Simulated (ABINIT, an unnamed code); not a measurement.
# Converging GW for BP (F-43m) in ABINIT, part 2 of 2

Aim: raise bands and screening cutoff together for BP (F-43m) and follow gap.

ABINIT 10.8.3.22 (patched build); PBE and many-body steps on it, plane waves. Known limits of the many-body steps: not at the basis limit.

So far. Step 3 (Screening, 6×6×6 mesh, 12 bands, screening to 62.6 eV): Local fields lower ε∞ by 6 %. Step 4 (12 bands, 62.6 eV): The gap on the mesh goes from 1.35 eV to 1.86 eV, a correction of +0.52 eV.

### 6. 25 bands, 114.3 eV

This step: G0W0 on PBE, plane waves, norm-conserving pseudopotentials.

Contents of run.abi:

```
acell 3*1.0 Angstrom
rprim 
  0.000000000000 2.269000000000 2.269000000000
  2.269000000000 0.000000000000 2.269000000000
  2.269000000000 2.269000000000 0.000000000000
ntypat 2
znucl 5 15
natom 2
typat 1 2
xred 
  0.000000000000 0.000000000000 0.000000000000
  0.250000000000 0.250000000000 0.250000000000
pp_dirpath "pseudos"
pseudos "B.upf, P.upf"
ecut 34
ngkpt 6 6 6
nshiftk 1
shiftk 0 0 0
kptopt 1
chksymbreak 0
istwfk *1
occopt 1
irdwfk 1
optdriver 4
nband 25
gwcalctyp 0
ecutsigx 34
symsigma 1
nkptgw 2
kptgw 
  0.0000000000 0.0000000000 0.0000000000
  0.5000000000 0.5000000000 0.0000000000
bdgw 
  2 7
  3 6
ecuteps 4.2
irdscr 1
ppmodel 1
indata_prefix "in"
outdata_prefix "out"
tmpdata_prefix "tmp"
```

On the command line:

```console
$ abinit run.abi > log
```

Numbers of over 12 decimals in the logs are rounded to 6 here.

What it wrote:

```text
.Version 10.8.3.22 of ABINIT. v10.8.2 released Aug 2026.

 Symmetries : space group F-4 3 m (#216); Bravais cF (face-center cubic)
[... echo of the input left out ...]
== DATASET  1 ==================================================================
-   mpi_nproc: 1, omp_nthreads: -1 (-1 if OMP is not activated)

--- !DatasetInfo
iteration_state: {dtset: 1, }
dimensions: {natom: 2, nkpt: 16, mband: 25, nsppol: 1, nspinor: 1, nspden: 1, mpw: 1524, }
cutoff_energies: {ecut:  34.0, pawecutdg:  -1.0, }
electrons: {nelect:   8.00000000E+00, charge:   0.00000000E+00, occopt:   1.00000000E+00, tsmear:   1.00000000E-02, }

 SIGMA: Calculation of the GW corrections

 Based on a program developped by R.W. Godby, V. Olevano, G. Onida, and L. Reining.
 Incorporated in ABINIT by V. Olevano, G.-M. Rignanese, and M. Torrent.
.Using double precision arithmetic ; gwpc =  8

[... cell and pseudopotentials left out ...]
--------------------------------------------------------------------------------

 ==== K-mesh for the wavefunctions ====
 Number of points in the irreducible wedge :    16
[... list of points left out ...]
 Together with 24 symmetry operations and time-reversal symmetry
 yields   216 points in the full Brillouin Zone.

 ==== Q-mesh for screening function ====
 Number of points in the irreducible wedge :    16
[... list of points left out ...]
 Together with 24 symmetry operations and time-reversal symmetry
 yields   216 points in the full Brillouin Zone.

 vcoul_init : cutoff-mode = AUXILIARY_FUNCTION
 q-points for optical limit:   1
     1)      0.000010    0.000020    0.000030
 setmesh: FFT mesh size selected  =    32x   32x   32
          total number of points  =        32768

 Number of electrons calculated from density =    8.0000; Expected =    8.0000
[...]
number of omega for Sigma on real axis              0
 max omega for Sigma on real axis  [eV]           0.00
 zcut for avoiding poles [eV]                     0.10

 EPSILON^-1 parameters (SCR file):
 dimension of the eps^-1 matrix on file             59
 dimension of the eps^-1 matrix used                59
 number of plane-waves for wavefunctions          1459
 number of bands                                    25
 number of q-points in IBZ                          16
 number of frequencies                               2
 number of real frequencies                          1
 number of imag frequencies                          1

 matrix elements of self-energy operator (all in [eV])

 Perturbative Calculation

--- !SelfEnergy_ee
iteration_state: {dtset: 1, }
kpoint     : [   0.000,    0.000,    0.000, ]
spin       : 1
KS_gap     :    3.407
QP_gap     :    4.234
Delta_QP_KS:    0.827
data: !SigmaeeData |
     Band     E0 <VxcDFT>   SigX SigC(E0)      Z dSigC/dE  Sig(E)    E-E0       E
        2   7.266 -13.300 -15.048   1.667   0.797  -0.255 -13.364  -0.065   7.201
        3   7.266 -13.300 -15.048   1.667   0.797  -0.255 -13.364  -0.065   7.201
        4   7.266 -13.300 -15.048   1.667   0.797  -0.255 -13.364  -0.065   7.201
[...]
--- !SelfEnergy_ee
iteration_state: {dtset: 1, }
kpoint     : [   0.500,    0.500,    0.000, ]
spin       : 1
KS_gap     :    5.461
QP_gap     :    6.336
Delta_QP_KS:    0.875
data: !SigmaeeData |
     Band     E0 <VxcDFT>   SigX SigC(E0)      Z dSigC/dE  Sig(E)    E-E0       E
[...]
5   8.613 -10.826  -6.523  -3.667   0.809  -0.237 -10.312   0.514   9.127
        6   8.933 -10.680  -6.271  -3.703   0.814  -0.229 -10.106   0.574   9.507

== END DATASET(S) ==============================================================
================================================================================

 -outvars: echo values of variables after computation  --------
           etotal      0.0000000000E+00
            nband          25
             nkpt          16
          spgroup         216
 [... the other variables as echoed above ...]

 Calculation completed.
```

This step gave:

| Item | Value |
| --- | --- |
| G0W0 gap on the points computed | 1.926 eV |
| starting gap on the mesh | 1.347 eV |
| k of the valence top | 0, 0, 0 |
| k of the conduction bottom | 0.5, 0.5, 0 |
| Z at the valence top | 0.797 |
| Z at the conduction bottom | 0.809 |
| least direct G0W0 gap on the computed points | 4.234 eV |

Against G0W0 in ABINIT (6×6×6 mesh, 12 bands, screening to 62.6 eV, Godby-Needs plasmon pole), the gap moves by +0.062 eV.

### 7. Screening, 6×6×6 mesh, 57 bands, screening to 176.9 eV

This step: RPA screening on PBE, plane waves, norm-conserving pseudopotentials.

Changes to run.abi since step 6:

```diff
@@ -23,17 +23,8 @@
 irdwfk 1
-optdriver 4
-nband 25
-gwcalctyp 0
-ecutsigx 34
-symsigma 1
-nkptgw 2
-kptgw 
-  0.0000000000 0.0000000000 0.0000000000
-  0.5000000000 0.5000000000 0.0000000000
-bdgw 
-  2 7
-  3 6
-ecuteps 4.2
-irdscr 1
-ppmodel 1
+optdriver 3
+nband 57
+ecuteps 6.5
+inclvkb 2
+awtr 1
+symchi 1
 indata_prefix "in"
```

On the command line:

```console
$ abinit run.abi > log
```

What it wrote:

```text
.Version 10.8.3.22 of ABINIT. v10.8.2 released Aug 2026.

 Symmetries : space group F-4 3 m (#216); Bravais cF (face-center cubic)
[... echo of the input left out ...]
== DATASET  1 ==================================================================
-   mpi_nproc: 1, omp_nthreads: -1 (-1 if OMP is not activated)

--- !DatasetInfo
iteration_state: {dtset: 1, }
dimensions: {natom: 2, nkpt: 16, mband: 57, nsppol: 1, nspinor: 1, nspden: 1, mpw: 1524, }
cutoff_energies: {ecut:  34.0, pawecutdg:  -1.0, }
[...]
--------------------------------------------------------------------------------
[... chi0 elements left out ...]
 For q-point:  0.000010 0.000020 0.000030
  dielectric constant =   9.7312
  dielectric constant without local fields =  10.6491

  Average fulfillment of the sum rule on Im[epsilon] for q-point    1 :     82.06  [%]
[... wings left out ...]
  q-point number  2        q = ( 0.166667, 0.000000, 0.000000) [r.l.u.]
--------------------------------------------------------------------------------
[... chi0 elements left out ...]
  Average fulfillment of the sum rule on Im[epsilon] for q-point    2 :     91.62  [%]

 [... 14 further q-points ...]
```

This step gave:

```
ε∞ with local fields, on this mesh, along the program's q direction : 9.731
the same without local fields                                       : 10.65
plasma frequency                                                    : 21.73 eV
plane waves in the screening matrix                                 : 137
```

### 8. 57 bands, 176.9 eV

This step: G0W0 on PBE, plane waves, norm-conserving pseudopotentials.

Changes to run.abi since step 7:

```diff
@@ -23,8 +23,17 @@
 irdwfk 1
-optdriver 3
+optdriver 4
 nband 57
+gwcalctyp 0
+ecutsigx 34
+symsigma 1
+nkptgw 2
+kptgw 
+  0.0000000000 0.0000000000 0.0000000000
+  0.5000000000 0.5000000000 0.0000000000
+bdgw 
+  2 7
+  3 6
 ecuteps 6.5
-inclvkb 2
-awtr 1
-symchi 1
+irdscr 1
+ppmodel 1
 indata_prefix "in"
```

On the command line:

```console
$ abinit run.abi > log
```

What it wrote:

```text
.Version 10.8.3.22 of ABINIT. v10.8.2 released Aug 2026.

 Symmetries : space group F-4 3 m (#216); Bravais cF (face-center cubic)
[... echo of the input left out ...]
== DATASET  1 ==================================================================
-   mpi_nproc: 1, omp_nthreads: -1 (-1 if OMP is not activated)

--- !DatasetInfo
iteration_state: {dtset: 1, }
dimensions: {natom: 2, nkpt: 16, mband: 57, nsppol: 1, nspinor: 1, nspden: 1, mpw: 1524, }
cutoff_energies: {ecut:  34.0, pawecutdg:  -1.0, }
[...]
Band     E0 <VxcDFT>   SigX SigC(E0)      Z dSigC/dE  Sig(E)    E-E0       E
[...]
5   8.613 -10.826  -6.523  -4.053   0.805  -0.242 -10.625   0.201   8.814
        6   8.933 -10.680  -6.271  -4.097   0.810  -0.234 -10.428   0.252   9.185

== END DATASET(S) ==============================================================
================================================================================

 -outvars: echo values of variables after computation  --------
           etotal      0.0000000000E+00
            nband          57
             nkpt          16
          spgroup         216
 [... the other variables as echoed above ...]

 Calculation completed.
```

This step gave:

| Property | Result |
| --- | --- |
| G0W0 gap on the points computed | 2.012 eV |
| starting gap on the mesh | 1.347 eV |
| k of the valence top | 0, 0, 0 |
| k of the conduction bottom | 0.5, 0.5, 0 |
| least direct G0W0 gap on the computed points | 4.259 eV |

Against G0W0 in ABINIT (6×6×6 mesh, 25 bands, screening to 114.3 eV, Godby-Needs plasmon pole), the gap moves by +0.086 eV.

### 9. Side by side

| run | mesh | bands | screening cutoff (eV) | DFT gap (eV) | gap on the mesh (eV) | direct (eV) | ε∞ used |
| --- | --- | --- | --- | --- | --- | --- | --- |
| 12 bands, 62.6 eV | 6×6×6 | 12 | 62.6 | 1.347 | 1.864 | 4.280 | 9.96 |
| 25 bands, 114.3 eV | 6×6×6 | 25 | 114.3 | 1.347 | 1.926 | 4.234 | 9.73 |
| 57 bands, 176.9 eV | 6×6×6 | 57 | 176.9 | 1.347 | 2.012 | 4.259 | 9.73 |

### 10. Results

```
12 bands, 62.6 eV  : 1.864 eV
25 bands, 114.3 eV : 1.926 eV
57 bands, 176.9 eV : 2.012 eV
known limits       : not at the basis limit
```

In words: From the first rung to the last the gap moves by +0.15 eV. The steps are not yet shrinking, so no limit is drawn. In the G0W0 runs levels were corrected at 2 k points alone, so a gap called «on the mesh» is the least over those, and an edge elsewhere would be missed. A denser mesh or path gives a starting gap of 1.26 eV: the GW mesh misses a band edge, so its gaps are not the fundamental one.

[Paths, hosts, dates, memory and timing lines, banners, echoed tables and standing remarks are left out of the program output.]

[Logs are printed without paths, hosts, clocks, repeated set-up lines and the standing remarks that a program may print on its own settings, such as how far it seeks lower states.]

[Runs of the session that timed out or met a known fault of the program may be left out.]

[Hosts, paths, dates, database ids (printed as entryN), source tags and the programs' standing remarks are cut or masked in the printed files.]

[G0W0 gaps are taken among the corrected bands and points alone; a level outside them can change the order at an edge.]

[Where the unnamed code stands beside ABINIT at settings called matched, ABINIT's density can come from a denser mesh and the files from another edition; pairs whose starting gaps differed by over 0.03 eV were left out, so agreement reads better than it is.]
